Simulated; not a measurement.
Records of electronic-structure calculations.

```json
{"subject": "Effective band structure of CeSn3", "lattice_ang": [[4.711, 0.0, 0.0], [0.0, 4.711, 0.0], [0.0, 0.0, 4.711]], "atoms": [["Ce", 0.0, 0.0, 0.0], ["Sn", 0.5, 0.5, 0.0], ["Sn", 0.5, 0.0, 0.5], ["Sn", 0.0, 0.5, 0.5]], "method": "DFT, LDA+U, plane-wave PAW, default files, scalar-relativistic", "program": "unnamed code", "settings": "cutoff 420 eV, 8×8×8 k-mesh, Fermi-Dirac occupations, smearing width 0.05 eV, collinear spin, photon energies (21.2, 60, 1486.7, 2150, 8047.8) eV, gaussian fwhm 0.1 eV, lorentzian fwhm at zero 0.1 eV, sample temperature 77 K, light linear, emission gaussian fwhm 0.8 eV, DOS k mesh 10×10×10, DOS method tetrahedron, spectral half width 0.2 eV, supercell matrix ([-1, 1, 1], [1, -1, 1], [1, 1, -1]), primitive lattice ([0.0, 2.3555, 2.3555], [2.3555, 0.0, 2.3555], [2.3555, 2.3555, 0.0]) Å, paw, starting moments 1 0 0 0 μB", "cost": "1 run, 31 s in all on 4 threads of Arm Neoverse V2, shared host (the runs of this entry)", "notes": "The database entry behind the starting cell is an old determination (1935). In doubt: a part-filled 4f shell, where there is one, can sit in one of many states, so energies may not be the lowest and differences between runs may mislead; derivatives with an open 4f shell can jump between states, which bears on forces and vibrations. The run is spin-polarised, with a total moment of 1.02 μB a cell (absolute 1.05). The program’s warnings: filled band counts differ across k points, given moment on shells and open shell order search. At 1486.7 eV the valence spectrum has its highest listed peaks within 13 eV at 0.1 eV (mixed, Sn 5p leading), 1.1 eV (mixed, Sn 5p leading), 1.8 eV (mixed, Sn 5p leading), 2.8 eV (mixed, Ce 4f leading) and 7.4 eV (Sn 5s), and the deeper Sn 4d line at 21.4 eV is higher still (without the spin–orbit splitting that a measurement shows). Band theory can’t give the multiplets or the screened and unscreened peaks that open f shells show in photoemission, so the f part is a rough guide. Spin–orbit coupling is left out, which matters for the heavy atoms here.", "results": {"least_gap_of_the_main_run_on_its_meshes_and_path": "under 0.05 eV or none", "weight_of_the_stored_levels_near_the_edges_6_ev_each_way_at_most_held_by_levels_of_under_half_a_state": "66 %, in 16.4 levels a point", "strongest_listed_peak_within_13_ev_of_the_zero_at_1486p7_ev": "2.8 eV binding, led by Ce 4f", "strongest_listed_peak_within_13_ev_of_the_zero_at_21p2_ev": "2.8 eV binding, led by Sn 5p", "ce_4f_centre_of_the_filled_part": "-2.57 eV (1.1 states an atom)"}}
```

[Logs are printed without paths, hosts, clocks, repeated set-up lines and the standing remarks that a program may print on its own settings, such as how far it seeks lower states.]

[Hosts, paths, dates, database ids (printed as entryN), source tags and the programs' standing remarks are cut or masked in the printed files.]

[Maps of the electrostatic potential energy from the program leave out the sawtooth potential of an applied field or a dipole correction, so their vacuum need not be flat; work functions include it.]
